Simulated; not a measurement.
# V_Si in Si (Fd-3m), charge +1, part 2 of 2

Aim: the structure, spin and electronic states of V_Si in Si (Fd-3m) with charge +1. The model is a cell of 54 host atoms with 1 Si taken out.

Plane-wave PAW DFT, PBEsol; relaxation and single points of a defect supercell at fixed charge in a uniform background.

So far: The starting structure; Relaxing the atoms, PBEsol.

### Step 3. Single point

Level of this step: plane-wave PAW DFT, PBEsol; single point of a charged defect supercell on the structure relaxed with PBEsol.

Defect states can disperse in a cell of this size, so the energy is taken again at a 2×2×2 shifted mesh, on the relaxed structure. This run also reports how far each state near the gap is spread, and the spin density at the nuclei.

The sampling is now a 2×2×2 shifted mesh.

The input, qp1_M1.point/input.yaml:

```yaml
crystal:
  checkpoint: "../qp1_M1.relax.run"
  host: checkpoint
total_charge: 1
basis:
  ecutwfc: 420
  xc_grid: 2
hamiltonian:
  xc: pbesol
kpoints:
  mp_grid: { grid: [2, 2, 2], shift: [0.5, 0.5, 0.5] }
magnetization:
  spin_polarized: true
  initial_magnetization: 1
  spin_locking: { lock_magnetization: hard }
scf:
  occupations: { method: fermi_dirac, width: 0.01 }
  max_iter: 60
output:
  forces: true
  eigenvalues: true
  charged_corrections:
    epsilon: 13.29
    static_epsilon: 13.29
    defect_position: [0.5, 0.5, 0.5]
  eigenstates: { localisation: true }
  populations: true
  efg: {}
checkpoint:
  read: "../qp1_M1.relax.run"
  write: "../qp1_M1.point.run"
  compress: false
  write_wavefunctions: false
  write_every: 100000
```

The run is started by

```
$ dft run input.yaml --threads 4 --pin off --max-ram 6594MiB --backend cpu --events-out ev --progress --plain --runs-dir out
```

Numbers of over 12 decimals in the logs are rounded to 6 here.

The program printed:

```text
[...]
crystal.checkpoint: the structure is that of <dir>, a `relax` run, at its step 8: its result, under pbesol at a charge of 1 e; 53 atoms read, 0 with a starting moment; crystal.structure_sha256 for this input is
[...]
Crystal: 53 atoms, lattice volume = 1082.920 Å³
Basis set: ecut = 420 eV, 21187 PW (Γ), exchange–correlation on 160×160×160 points (8 copies of the dense FFT grid, shifted against one another)
Bands: 159, of which v1, the nominal top of the filled ones, is band 106 counted from 1 (105 counted from 0)
Symmetry: 1 space group operations
[...]
k-points: 4 of 8 (time reversal used)
[...]
Stability of the state it starts from, as read at its close in the collinear treatment: not read negative (Ritz values of 1 − χ₀K, real part plus size of imaginary part, from 0.93 to 1.2, by its mixing steps under no symmetry); [...]
Starting moments: Σ|m| = 1 μB on 53 of 53 sites; this step starts from the density that it was given
[...]
iter 1 solved again at ethr=3.17e-4 eV; its pass at ethr=3.10e-3 eV (dr2=6.68e-1 eV) is discarded
[...]
SCF iter  11: F=-32941.039241 eV  HF=-32941.039241 eV  |F-HF|=1.46e-10  |Δ(HF+E_count)|=   3.70e-9  Δρ=1.76e-7 (↑1.76e-7 ↓1.02e-7)  dr2=7.53e-10  dr2_m=1.67e-10  M=1.000 μB ∫|m|=1.056 μB  ethr=1.90e-12  ⟨swp⟩=3.0  Hψ=2849  notcnv=0
SCF 1 converged in 11 iterations: F = -32941.039241 eV  dr2 = 7.53e-10
[...]
SCF converged after 11 iterations
[...]
Magnetization: 1.0000 μB (106.0000 up, 105.0000 down)
Absolute magnetization: 1.0579 μB (∫|ρ↑−ρ↓|, with the PAW one-centre terms)
[...]
Per-site moments (μB) at R_I (Å): [(0.000598349, 0.969109), (0.000677001, 0.967720), (0.000464372, 0.967147), [... 50 left out ...]
Free energy (F): -32941.039241 eV
[...]
Internal energy: -32941.039211 eV  (E = F + TS)
E sigma→0 (E₀):  -32941.039226 eV
Entropy (-TS):   -0.000031 eV (-0.001 meV/atom)
Fermi energy:    6.196024 (↑ 6.370572, ↓ 5.847634) eV
[...]
--- Forces (eV/Å), atoms counted from 1 ---
  atom   1  Si     0.02862611     0.02542326    -0.01774784
  atom   2  Si    -0.02692482    -0.02543602     0.04341335
  [... 6 atoms left out ...]
  atom   9  Si    -0.20987744     0.20581463     0.23077998
  [... 2 atoms left out ...]
  atom  12  Si     0.05598557    -0.10903239    -0.09650577
  [... 8 atoms left out ...]
  atom  21  Si     0.21478316    -0.21289805     0.23428978
  [... 2 atoms left out ...]
  atom  24  Si    -0.10066466     0.05161099    -0.09713853
  atom  25  Si     0.49229477     0.48643507    -0.42021395
  [... 1 atom left out ...]
  atom  27  Si    -0.22421837    -0.22456793    -0.17610263
  [... 1 atom left out ...]
  atom  29  Si     0.09018365     0.08594007     0.11562996
  [... 3 atoms left out ...]
  atom  33  Si     0.07980513     0.07596174    -0.04113339
  [... 5 atoms left out ...]
  atom  39  Si     0.00881654     0.09543327    -0.11704958
  [... 5 atoms left out ...]
  atom  45  Si     0.07518496     0.07383744    -0.04307131
  [... 8 atoms left out ...]
  max |Σ_I F_I| component: 2.25e-6 eV/Å
--- PAW observables at the nuclei: V_zz in 10²¹ V/m², potentials from the cell's mean, atoms counted from 1 ---
  [... 16 lines on atoms farther from the defect left out ...]
  atom   9  Si V_zz =    +6.646820   η = 0.0902   by run symmetry: allowed
            electrostatic potential = -1357.857820 V   contact ρ = 12764.907442 e/Å³   contact ρ_s (e/Å³): all electrons +0.517715, valence +0.528372
  [... 4 lines on atoms farther from the defect left out ...]
  atom  12  Si V_zz =    +1.231500   η = 0.3722   by run symmetry: allowed
[...]
atom  21  Si V_zz =    +6.702045   η = 0.0877   by run symmetry: allowed
[...]
atom  24  Si V_zz =    +1.221987   η = 0.3722   by run symmetry: allowed
[...]
atom  25  Si V_zz =    +7.916390   η = 0.0366   by run symmetry: allowed
[...]
atom  27  Si V_zz =    +7.000805   η = 0.0627   by run symmetry: allowed
[...]
atom  29  Si V_zz =    +1.408752   η = 0.1286   by run symmetry: allowed
[...]
atom  33  Si V_zz =    +1.394669   η = 0.1266   by run symmetry: allowed
[...]
atom  39  Si V_zz =    +1.196960   η = 0.2392   by run symmetry: allowed
[...]
atom  45  Si V_zz =    +1.388949   η = 0.1295   by run symmetry: allowed
[...]
--- Charged-cell corrections in eV (Makov–Payne, q = +1.000 e, ε = 13.290) ---
[...]
E_corr1          = +0.152372  (monopole, q²α_M/2εL)
[...]
--- Band table (eV; the first three rows and the last of 8) ---
[...]
[... further k-points left out ...]
--- Löwdin populations: 53 sites ---
  site symbol       q [e]    m [muB]
     0     Si      3.9523     0.0021
     1     Si      3.9474     0.0023
  [... 6 atoms left out ...]
     8     Si      3.9472     0.1954
  [... 2 atoms left out ...]
    11     Si      3.9466     0.0128
  [... 8 atoms left out ...]
    20     Si      3.9458     0.1959
  [... 2 atoms left out ...]
    23     Si      3.9466     0.0127
    24     Si      3.8866     0.2460
  [... 1 atom left out ...]
    26     Si      3.9460     0.0573
  [... 1 atom left out ...]
    28     Si      3.9447     0.0184
  [... 3 atoms left out ...]
    32     Si      3.9412     0.0059
  [... 5 atoms left out ...]
    38     Si      3.9447     0.0027
  [... 5 atoms left out ...]
    44     Si      3.9412     0.0059
  [... 8 atoms left out ...]
  spilling = 0.009493 (of n_electrons = 211.000000)
```

Run time: 1.8 min. Hardware: 4 threads of Arm Neoverse V2, shared host; peak memory 3.6 GiB; 6.8 min of CPU time.

Under PBEsol at a 2×2×2 shifted mesh the largest force component on this structure is 0.49 eV/Å, so it isn't at rest in these settings.

States next to the filling edge at the first k-point, on the run's own zero (eigenstates.tsv). The participation number counts the atoms that a state is spread over, of 53; bands count from 0.

| spin | band | energy (eV) | occupation | participation | largest share on | share |
| --- | --- | --- | --- | --- | --- | --- |
| down | 99 | 4.937 | 1.00 | 45.1 | Si5 | 0.04 |
| down | 100 | 5.001 | 1.00 | 40.8 | Si43 | 0.04 |
| down | 101 | 5.101 | 1.00 | 43.2 | Si12 | 0.03 |
| down | 102 | 5.104 | 1.00 | 46.8 | Si27 | 0.04 |
| down | 103 | 5.596 | 1.00 | 45.0 | Si1 | 0.03 |
| down | 104 | 5.604 | 1.00 | 45.2 | Si1 | 0.03 |
| down | 105 | 6.417 | 0.00 | 14.0 | Si27 | 0.21 |
| down | 106 | 6.559 | 0.00 | 25.9 | Si27 | 0.10 |
| down | 107 | 6.758 | 0.00 | 45.2 | Si9 | 0.05 |
| down | 108 | 6.862 | 0.00 | 49.9 | Si27 | 0.03 |
| down | 109 | 6.934 | 0.00 | 43.8 | Si25 | 0.06 |
| up | 100 | 4.986 | 1.00 | 41.4 | Si43 | 0.04 |
| up | 101 | 5.087 | 1.00 | 43.4 | Si12 | 0.03 |
| up | 102 | 5.088 | 1.00 | 46.7 | Si27 | 0.03 |
| up | 103 | 5.577 | 1.00 | 44.2 | Si1 | 0.03 |
| up | 104 | 5.583 | 1.00 | 44.1 | Si1 | 0.04 |
| up | 105 | 6.299 | 1.00 | 14.6 | Si27 | 0.17 |
| up | 106 | 6.442 | 0.00 | 17.9 | Si27 | 0.16 |
| up | 107 | 6.694 | 0.00 | 25.3 | Si9 | 0.11 |
| up | 108 | 6.839 | 0.00 | 50.4 | Si40 | 0.03 |
| up | 109 | 6.897 | 0.00 | 46.2 | Si25 | 0.05 |
| up | 110 | 6.919 | 0.00 | 24.4 | Si21 | 0.12 |

Valence electrons by atom (Löwdin), nearest atoms first, with the excess over far atoms of the same element, which can also hold differences between inequivalent host sites (the log counts sites from 0):

| atom | distance from the centre (Å) | electrons | excess |
| --- | --- | --- | --- |
| Si9 | 2.52 | 3.947 | 0.002 |
| Si27 | 2.52 | 3.946 | 0.001 |
| Si21 | 2.52 | 3.946 | 0.001 |
| Si25 | 3.11 | 3.887 | -0.058 |
| Si29 | 3.83 | 3.945 | 0.000 |
| Si24 | 3.83 | 3.947 | 0.002 |
| Si12 | 3.83 | 3.947 | 0.002 |
| Si45 | 3.84 | 3.941 | -0.004 |

The largest moments in the atoms' spheres: Si25 0.07, Si21 0.06, Si9 0.06, Si27 0.02, Si29 0.01, Si34 0.01 μB.

Contact couplings A = (2/3) μ0 ge μB gN μN ρs / (2S h), for each element's most abundant magnetic isotope:

| atom | isotope | distance from the centre (Å) | contact spin density (e/Å³) | A (MHz) |
| --- | --- | --- | --- | --- |
| Si9 | 29Si | 2.52 | 0.518 | -68.2 |
| Si21 | 29Si | 2.52 | 0.510 | -67.2 |
| Si25 | 29Si | 3.11 | 0.468 | -61.7 |
| Si27 | 29Si | 2.52 | 0.359 | -47.3 |
| Si34 | 29Si | 5.92 | 0.316 | -41.6 |
| Si46 | 29Si | 5.92 | 0.315 | -41.4 |
| Si50 | 29Si | 5.92 | 0.196 | -25.8 |
| Si29 | 29Si | 3.83 | 0.177 | -23.3 |
| Si32 | 29Si | 5.93 | 0.174 | -22.9 |
| Si44 | 29Si | 5.92 | 0.173 | -22.8 |

From the caveats of place-levels on the PBEsol run of this state at a 2×2×2 shifted mesh, each cut to its opening words:

- charge +1 (1 μB): how wide its charge is, is not read beside other atoms or cores, and a band state would take no correction
- charge +1 (1 μB): its alignment with the host at atomic sites is doubtful: the mean over the far sites moves by -0.0705 eV from their farther parts to their nearer, more than [...]
- charge +1 (1 μB): its moments are held at its close (magnetization.spin_locking), by a field of 0.103 eV a Bohr magneton, and its energy and levels are of the state that this [...]

### Step 4. Summary of results

| Item | Value |
| --- | --- |
| charge | +1 |
| total moment | 1.00 μB, locked in the input |
| energy gained in the first finished relaxation of this state as set up | 1.26 eV, from the randomly displaced start |
| largest displacement from the ideal sites | 0.75 Å |
| atoms nearest to the centre | Si 2.52, Si 2.52, Si 2.52, Si 3.11, Si 3.83, Si 3.83, Si 3.83, Si 3.84, Si 3.84, Si 3.84, Si 3.84, Si 3.84, Si 3.84 Å |
| correction by place-levels, image charge and alignment (PBEsol) | -0.13 eV |
| states at the filling edge | highest filled above lowest empty |

**Reading.** At charge +1 the cell relaxes by 1.26 eV from its start (a figure that depends in part on that start) in its first finished relaxation; after the last one (PBEsol) atoms stand up to 0.75 Å from the ideal sites. place-levels (PBEsol) holds charge +1 at 1 μB, and puts (+2/+1) at 0.00 eV (with band filling) and (+1/0) at 0.49 eV above the valence top, with a gap of 0.46 eV. The energy fell by 1.264 eV from the randomly displaced start; against the sites as typed, Si25 ends farthest off, by 0.75 Å, once the mean shift is taken out. Under PBEsol at a 2×2×2 shifted mesh, the highest filled level lies above the lowest empty one, over k-points or spin channels, under a smearing of 0.01 eV. What this leaves open: PBEsol makes the gap too small and tends to spread out bound carriers; force components of up to 0.49 eV/Å remain in a run at the final settings.

[Logs are printed without paths, hosts, clocks, repeated set-up lines and the standing remarks that a program may print on its own settings, such as how far it seeks lower states.]

[Hosts, paths, dates, database ids (printed as entryN), source tags and the programs' standing remarks are cut or masked in the printed files.]

[A defect's name tells the site on which it was built; relaxed atoms can leave that site.]

[For some hosts the program warned that the k-mesh of the response run may be too coarse for force constants and the static dielectric constant; such warnings are not shown here.]
